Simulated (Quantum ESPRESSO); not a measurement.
# KF (Carobbiite): vibrational entropy S against temperature, fitted and tested on a withheld row

System: KF (Carobbiite), 1 K and 1 F in the cell, space group Fm-3m. Cell as run: a = 3.647, b = 3.647, c = 3.647 Å, angles 60.0, 60.0, 60.0°, 2 atoms. From the study “KF (Carobbiite): from the cell to the phonon bands”.

Method: DFT LDA, scalar-relativistic, plane waves, PseudoDojo norm-conserving pseudopotentials (Quantum ESPRESSO 7.5). Settings shared by all rows: cutoff 92 Ry, 8×8×8 k-mesh, fixed occupations, 4×4×4 q-mesh, acoustic sum rule “crystal”, DOS mesh 15×15×15. These are harmonic frequencies at zero temperature: anharmonic shifts and linewidths and thermal expansion are left out.

Harmonic thermodynamic functions per atom, summed over the density of states scaled to three modes an atom; melting is ignored.

Results; the value marked ? is withheld:

```
temperature (K)  vibrational entropy S (J/mol-atom/K)
              0                                  0.00
             50                                  2.25
            100                                  9.29
            200                                 22.23
            300                                 31.37
            400                                 38.19
            500                                 43.59
            600                                     ?
            700                                 51.84
            800                                 55.14
            900                                 58.05
           1000                                 60.66
```

**Question.** Choose a law, fit it, and give the withheld vibrational entropy S (temperature = 600 K).

**Law.** At high temperature the harmonic entropy is S = 3R [ln(T/θ₀) + 1] + b/T², with kθ₀ the geometric mean of ħω, so S − 3R ln T is a straight line in 1/T² (3R = 24.943 J/(mol K), T in K). Only rows from 300 K up are used. In symbols, S − 3R ln T = c0 + c1 (10⁴/T²), with vibrational entropy S in J/mol-atom/K.

**Fit.** Least squares on 7 rows: the means are 0.0388556 for 10⁴/T² and -111.431 for S − 3R ln T; the sums about the means are Sxx = 0.00819644 and Sxy = 0.0599579. So c1 = Sxy/Sxx = 7.3151 and c0 = -111.431 − c1 × 0.0388556 = -111.715.

```
temperature (K)    10⁴/T²  S − 3R ln T  computed     fit  computed − fit
            300   0.11111    -110.9017     31.37  31.370           0.000
            400    0.0625    -111.2575     38.19  38.190           0.000
            500      0.04    -111.4235     43.59  43.591          -0.001
            700  0.020408    -111.5662     51.84  51.841          -0.001
            800  0.015625    -111.5969     55.14  55.136           0.004
            900  0.012346    -111.6249     58.05  58.050           0.000
           1000      0.01    -111.6429     60.66  60.661          -0.001
```

The intercept is 3R (1 − ln θ₀), so θ₀ = exp(1 − c0/3R) = 240 K, or 166 cm⁻¹.

**Prediction.** At temperature = 600 K, 10⁴/T² = 0.027778, the fit gives S − 3R ln T = -111.5118, so the law predicts 48.049 J/mol-atom/K. The computed value is 48.05 J/mol-atom/K, within one unit of its last digit of the prediction. The row lies between fitted rows, so this is an interpolation.

Wall times in the study that this comes from, which may hold more runs than are used here (LDA, KF, 2 atoms, k-mesh 8×8×8, cutoff 92 Ry), on shared hosts:

| program | run | q-mesh | hardware | wall time |
| --- | --- | --- | --- | --- |
| Quantum ESPRESSO's pw.x | SCF | – | 4 MPI ranks of Arm Neoverse V2 | 6.4 s |
| Quantum ESPRESSO's ph.x | phonons by linear response | 4×4×4 | 4 MPI ranks of Arm Neoverse V2 | 36 min |
| Quantum ESPRESSO's matdyn.x | phonon density of states | 4×4×4 | 1 thread of Arm Neoverse V2 | 2.8 s |

Each time is that of one step. Some steps read the files of earlier runs, which need not all be listed here.

[Host names and launcher messages were left out of these logs when they were recorded.]

[Logs are printed without paths, hosts, clocks, repeated set-up lines and the standing remarks that a program may print on its own settings, such as how far it seeks lower states.]

[Hosts, paths, dates, database ids (printed as entryN), source tags and the programs' standing remarks are cut or masked in the printed files.]
